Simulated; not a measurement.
# KFeF3: which magnetic order is lowest, part 2 of 2

Aim: find out whether KFeF3 carries moments, and which collinear order costs least.

Plane-wave spin-polarised DFT; first run at PBEsol with U = 4.5 eV on Fe d; each input names its own settings.

So far, largest site moment (μB): step 2 (start 1: ferro +) 3.46; step 3 (order 2, typed as antiferro q=(1/2,1/2,1/2) +−) 3.43.

## 4. Order 3, typed as antiferro q=(0,0,1/2) +−

Level of this step: PBEsol with U = 4.5 eV on Fe d; plane-wave spin-polarised DFT, collinear, PAW, self-consistent single point; PAW set soft_1.

The density is converged from the given moments; the state reached depends on that start.

To compare like with like, the orbital state of the lowest run so far is carried over.

The cell is doubled to 10 atoms to hold this order.

This run holds the same structure in another cell (a 8.240 → 4.120 Å, b 5.826 → 4.120 Å, c 5.826 → 8.240 Å, α 60.0 → 90.0°, β 45.0 → 90.0°, γ 45.0 → 90.0°).

File input.yaml:

```yaml
crystal:
  lattice:
    - [4.1198, 0.0, 0.0]
    - [0.0, 4.1198, 0.0]
    - [0.0, 0.0, 8.2396]
  atoms:
    - { symbol: K, position: [0.5, 0.5, 0.25] }
    - { symbol: K, position: [0.5, 0.5, 0.75] }
    - { symbol: Fe, position: [0.0, 0.0, 0.0], spin: 4.0 }
    - { symbol: Fe, position: [0.0, 0.0, 0.5], spin: -4.0 }
    - { symbol: F, position: [0.5, 0.0, 0.0] }
    - { symbol: F, position: [0.5, 0.0, 0.5] }
    - { symbol: F, position: [0.0, 0.5, 0.0] }
    - { symbol: F, position: [0.0, 0.5, 0.5] }
    - { symbol: F, position: [0.0, 0.0, 0.25] }
    - { symbol: F, position: [0.0, 0.0, 0.75] }
magnetization:
  spin_polarized: true
kpoints:
  mp_grid: { grid: [8, 8, 4] }
hamiltonian:
  xc: pbesol
  hubbard:
    occupation_matrices:
      a1_more:
        matrix:
          - [0.9944, 0.0, 0.0, 0.0, 0.0]
          - [0.0, 0.998, 0.0, 0.0001, 0.0]
          - [0.0, 0.0, 0.998, 0.0, 0.0]
          - [0.0, 0.0001, 0.0, 0.9944, 0.0]
          - [0.0, 0.0, 0.0, 0.0, 0.998]
      a1_less:
        matrix:
          - [0.0941, 0.0025, 0.0, -0.0027, 0.0]
          - [0.0025, 0.0313, 0.0, 0.0042, 0.0]
          - [0.0, 0.0, 0.5134, 0.0, -0.4814]
          - [-0.0027, 0.0042, 0.0, 0.091, 0.0]
          - [0.0, 0.0, -0.4814, 0.0, 0.5134]
    sites:
      - { site: 2, l: d, u_eff: 4.5, starting_ns: [{ spin: up, occupation_matrix: a1_more }, { spin: down, occupation_matrix: a1_less }] }
      - { site: 3, l: d, u_eff: 4.5, starting_ns: [{ spin: up, occupation_matrix: a1_less }, { spin: down, occupation_matrix: a1_more }] }
    projectors: ortho-atomic
  pseudopotentials: { kind: paw, paw: { folder: soft_1 }, xc_functional: pbe }
scf:
  occupations: { method: fermi_dirac, width: 0.05 }
  lower_state_search: "off"
checkpoint:
  write: ground.run
  compress: false
  write_wavefunctions: false
  write_every: 100000
```

The run is started by

```console
$ dft run input.yaml --threads 4 --pin off --max-ram 8192MiB --backend cpu --events-out ev --progress --plain --runs-dir out
```

Numbers of over 12 decimals in the logs are rounded to 6 here.

Output:

```text
[...]
Crystal: 10 atoms, lattice volume = 139.849 Å³
Basis set: ecut = 420 eV, 2763 PW (Γ)
Bands: 60, of which v1, the nominal top of the filled ones, is band 46 counted from 1 (45 counted from 0)
Symmetry: 4 space group operations
k-points: 90 of 256
[...]
Starting moments: Σ|m| = 8 μB on 2 of 10 sites
[...]
Free energy (F): -16736.728962 eV
[...]
Internal energy: -16736.728962 eV  (E = F + TS)
E sigma→0 (E₀):  -16736.728962 eV
Fermi energy:    7.731688 eV
[...]
--- Specified on-site occupations, and those of the state reported ---
  electrons in the specified blocks: 12.4520 specified, 12.4389 found
[...]
Occupation matrices written to <dir>
[key lines of the parts left out:]
SCF converged after 18 iterations
Magnetization: 0.0000 μB (46.0000 up, 46.0000 down)
```

Elapsed: 14 s, on 4 threads of INTEL XEON PLATINUM 8581C at 2.10GHz (Emerald Rapids), shared host; peak memory 1.4 GiB.

Site moment by atom:

```
atom  site moment (μB)
  K1              0.00
  K2              0.00
 Fe3              3.45
 Fe4             -3.45
  F5              0.05
  F6             -0.05
  F7              0.05
  F8             -0.05
  F9              0.00
 F10              0.00
```

The run ends antiferromagnetic, with moments up to 3.45 μB, 3.05 meV an atom below the first run in free energy.

## 5. Order 4, typed as antiferro q=(0,1/2,1/2) +−

A self-consistent run from these starting moments shows which magnetic state they lead to.

The shells start from the occupation matrices of the lowest run so far, in the hope that the orders share one orbital state.

The cell is doubled to 10 atoms to hold this order.

This run holds the same structure in another cell (b 4.120 → 8.240 Å, c 8.240 → 5.826 Å, α 90.0 → 45.0°).

input.yaml, the sections that differ from step 4:

```yaml
crystal:
  lattice:
    - [4.1198, 0.0, 0.0]
    - [0.0, 8.2396, 0.0]
    - [0.0, 4.1198, 4.1198]
  atoms:
    - { symbol: K, position: [0.5, 0.0, 0.5] }
    - { symbol: K, position: [0.5, 0.5, 0.5] }
    - { symbol: Fe, position: [0.0, 0.0, 0.0], spin: 4.0 }
    - { symbol: Fe, position: [0.0, 0.5, 0.0], spin: -4.0 }
    - { symbol: F, position: [0.5, 0.0, 0.0] }
    - { symbol: F, position: [0.5, 0.5, 0.0] }
    - { symbol: F, position: [0.0, 0.25, 0.0] }
    - { symbol: F, position: [0.0, 0.75, 0.0] }
    - { symbol: F, position: [0.0, 0.75, 0.5] }
    - { symbol: F, position: [0.0, 0.25, 0.5] }
kpoints:
  mp_grid: { grid: [8, 4, 8] }
# magnetization, hamiltonian, scf, checkpoint: as in step 4
```

Output:

```text
[...]
Crystal: 10 atoms, lattice volume = 139.849 Å³
Basis set: ecut = 420 eV, 2713 PW (Γ)
Bands: 60, of which v1, the nominal top of the filled ones, is band 46 counted from 1 (45 counted from 0)
Symmetry: 4 space group operations
k-points: 86 of 256
[...]
Starting moments: Σ|m| = 8 μB on 2 of 10 sites
[...]
Free energy (F): -16736.758056 eV
[...]
Internal energy: -16736.758056 eV  (E = F + TS)
E sigma→0 (E₀):  -16736.758056 eV
Fermi energy:    7.672719 eV
[...]
--- Specified on-site occupations, and those of the state reported ---
  electrons in the specified blocks: 12.4520 specified, 12.4483 found
[...]
Occupation matrices written to <dir>
[key lines of the parts left out:]
SCF converged after 19 iterations
Magnetization: 0.0000 μB (46.0000 up, 46.0000 down)
```

The job ended after 14 s (4 threads; peak memory 1.3 GiB).

The run ends antiferromagnetic, with moments up to 3.44 μB, 5.96 meV an atom below the first run in free energy.

## 6. Run 5 (ferro +)

The same order again, its shells started from the orbital state of the lowest run.

File input.yaml:

```yaml
crystal:
  lattice:
    - [4.1198, 0.0, 0.0]
    - [0.0, 4.1198, 0.0]
    - [0.0, 0.0, 4.1198]
  atoms:
    - { symbol: K, position: [0.5, 0.5, 0.5] }
    - { symbol: Fe, position: [0.0, 0.0, 0.0], spin: 4.0 }
    - { symbol: F, position: [0.5, 0.0, 0.0] }
    - { symbol: F, position: [0.0, 0.5, 0.0] }
    - { symbol: F, position: [0.0, 0.0, 0.5] }
magnetization:
  spin_polarized: true
kpoints:
  mp_grid: { grid: [8, 8, 8] }
hamiltonian:
  xc: pbesol
  hubbard:
    occupation_matrices:
      a1_more:
        matrix:
          - [0.9944, 0.0, 0.0, 0.0, 0.0]
          - [0.0, 0.998, 0.0, 0.0001, 0.0]
          - [0.0, 0.0, 0.998, 0.0, 0.0]
          - [0.0, 0.0001, 0.0, 0.9944, 0.0]
          - [0.0, 0.0, 0.0, 0.0, 0.998]
      a1_less:
        matrix:
          - [0.0941, 0.0025, 0.0, -0.0027, 0.0]
          - [0.0025, 0.0313, 0.0, 0.0042, 0.0]
          - [0.0, 0.0, 0.5134, 0.0, -0.4814]
          - [-0.0027, 0.0042, 0.0, 0.091, 0.0]
          - [0.0, 0.0, -0.4814, 0.0, 0.5134]
    sites:
      - { site: 1, l: d, u_eff: 4.5, starting_ns: [{ spin: up, occupation_matrix: a1_more }, { spin: down, occupation_matrix: a1_less }] }
    projectors: ortho-atomic
  pseudopotentials: { kind: paw, paw: { folder: soft_1 }, xc_functional: pbe }
scf:
  occupations: { method: fermi_dirac, width: 0.05 }
  lower_state_search: "off"
checkpoint:
  write: ground.run
  compress: false
  write_wavefunctions: false
  write_every: 100000
```

Output:

```text
[...]
Crystal: 5 atoms, lattice volume = 69.924 Å³
Basis set: ecut = 420 eV, 1357 PW (Γ)
Bands: 30, of which v1, the nominal top of the filled ones, is band 23 counted from 1 (22 counted from 0)
Symmetry: 4 space group operations
k-points: 170 of 512
[...]
Starting moments: Σ|m| = 4 μB on 1 of 5 sites
[...]
Free energy (F): -8368.349221 eV
[...]
Internal energy: -8368.349221 eV  (E = F + TS)
E sigma→0 (E₀):  -8368.349221 eV
Fermi energy:    7.655600 eV
[...]
--- Specified on-site occupations, and those of the state reported ---
  electrons in the specified blocks: 6.2260 specified, 6.2144 found
[...]
Occupation matrices written to <dir>
[key lines of the parts left out:]
SCF converged after 13 iterations
Magnetization: 4.0000 μB (25.0000 up, 21.0000 down)
```

Run time: 11 s. Hardware: 4 threads; peak memory 0.85 GiB.

The run ends ferromagnetic, with moments up to 3.46 μB.

It ends on the same state as the earlier run of this order.

## 7. Ranking

Lowest of the starts tried; no proof of the ground state. Ranking, by row:

```
                 typed order        final state  order kept  energy over the lowest (meV an atom)  energy (meV a magnetic atom)  largest moment (μB)  net moment (μB a cell)  atoms
antiferro q=(1/2,1/2,1/2) +-  antiferromagnetic         yes                                     0                             0                3.431                       0     10
  antiferro q=(0,1/2,1/2) +-  antiferromagnetic         yes                                  2.63                         13.15                 3.44                       0     10
    antiferro q=(0,0,1/2) +-  antiferromagnetic         yes                                 5.539                          27.7                3.448                       0     10
                     ferro +      ferromagnetic         yes                                 8.591                         42.95                3.458                       4      5
```

## 8. Do the couplings give these energies?

Couplings from a run on the lowest state (constrained moments), the nearest shells, then any above a tenth of the largest J:

```
 pair  distance (Å)  mean J (meV)  range within the shell (meV)
Fe–Fe          4.12         -3.50                         0.018
Fe–Fe          5.83       -0.0370                        0.0093
Fe–Fe          7.14      -0.00120                             0
Fe–Fe          8.24        0.0238                             0
Fe–Fe          9.21        1.8e-4                             0
```

With E = −Σ J e·e over ordered pairs, summed pair by pair out to 10.09 Å, the orders cost (meV a magnetic atom):

```
                 typed order  self-consistent  from the couplings
antiferro q=(1/2,1/2,1/2) +-              0.0                 0.0
  antiferro q=(0,1/2,1/2) +-             13.1                13.4
    antiferro q=(0,0,1/2) +-             27.7                27.4
                     ferro +             43.0                42.0
```

## 9. Outcome

```json
{
 "lowest state found": "antiferromagnetic (typed antiferro q=(1/2,1/2,1/2) +−)",
 "largest site moment in that state": "3.43 μB",
 "net moment a cell in that state": "0 μB",
 "next state": "antiferromagnetic, 13.1 meV a magnetic atom higher"
}
```

In words: Of the runs that finished, the antiferromagnetic state from the start «antiferro q=(1/2,1/2,1/2) +−» lies lowest, with moments up to 3.43 μB, 13 meV a magnetic atom below the next, another antiferromagnetic state. The moments on Fe change by no more than 1 % between the orders, so they keep their size. The couplings rank the orders as the self-consistent runs do; the largest miss is 0.964 meV, on an order at 43.0 meV.

**Limits.** Only 4 distinct collinear end states were compared; further patterns, canted and longer-period orders are not in the ranking. The cell is a database entry; whether it is the phase that this substance takes at low temperature was not checked, so the results belong to this structure alone. The program's own search for lower states was off in the run that this rests on.

[Logs and program files are shortened in this print: banners, set-up blocks, solver, clock and traceback lines can be left out without a mark of their own.]

[Logs are printed without paths, hosts, clocks, repeated set-up lines and the standing remarks that a program may print on its own settings, such as how far it seeks lower states.]

[Hosts, paths, dates, database ids (printed as entryN), source tags and the programs' standing remarks are cut or masked in the printed files.]

[Where a cell is said to come from a database of computed structures, the database is the Materials Project.]
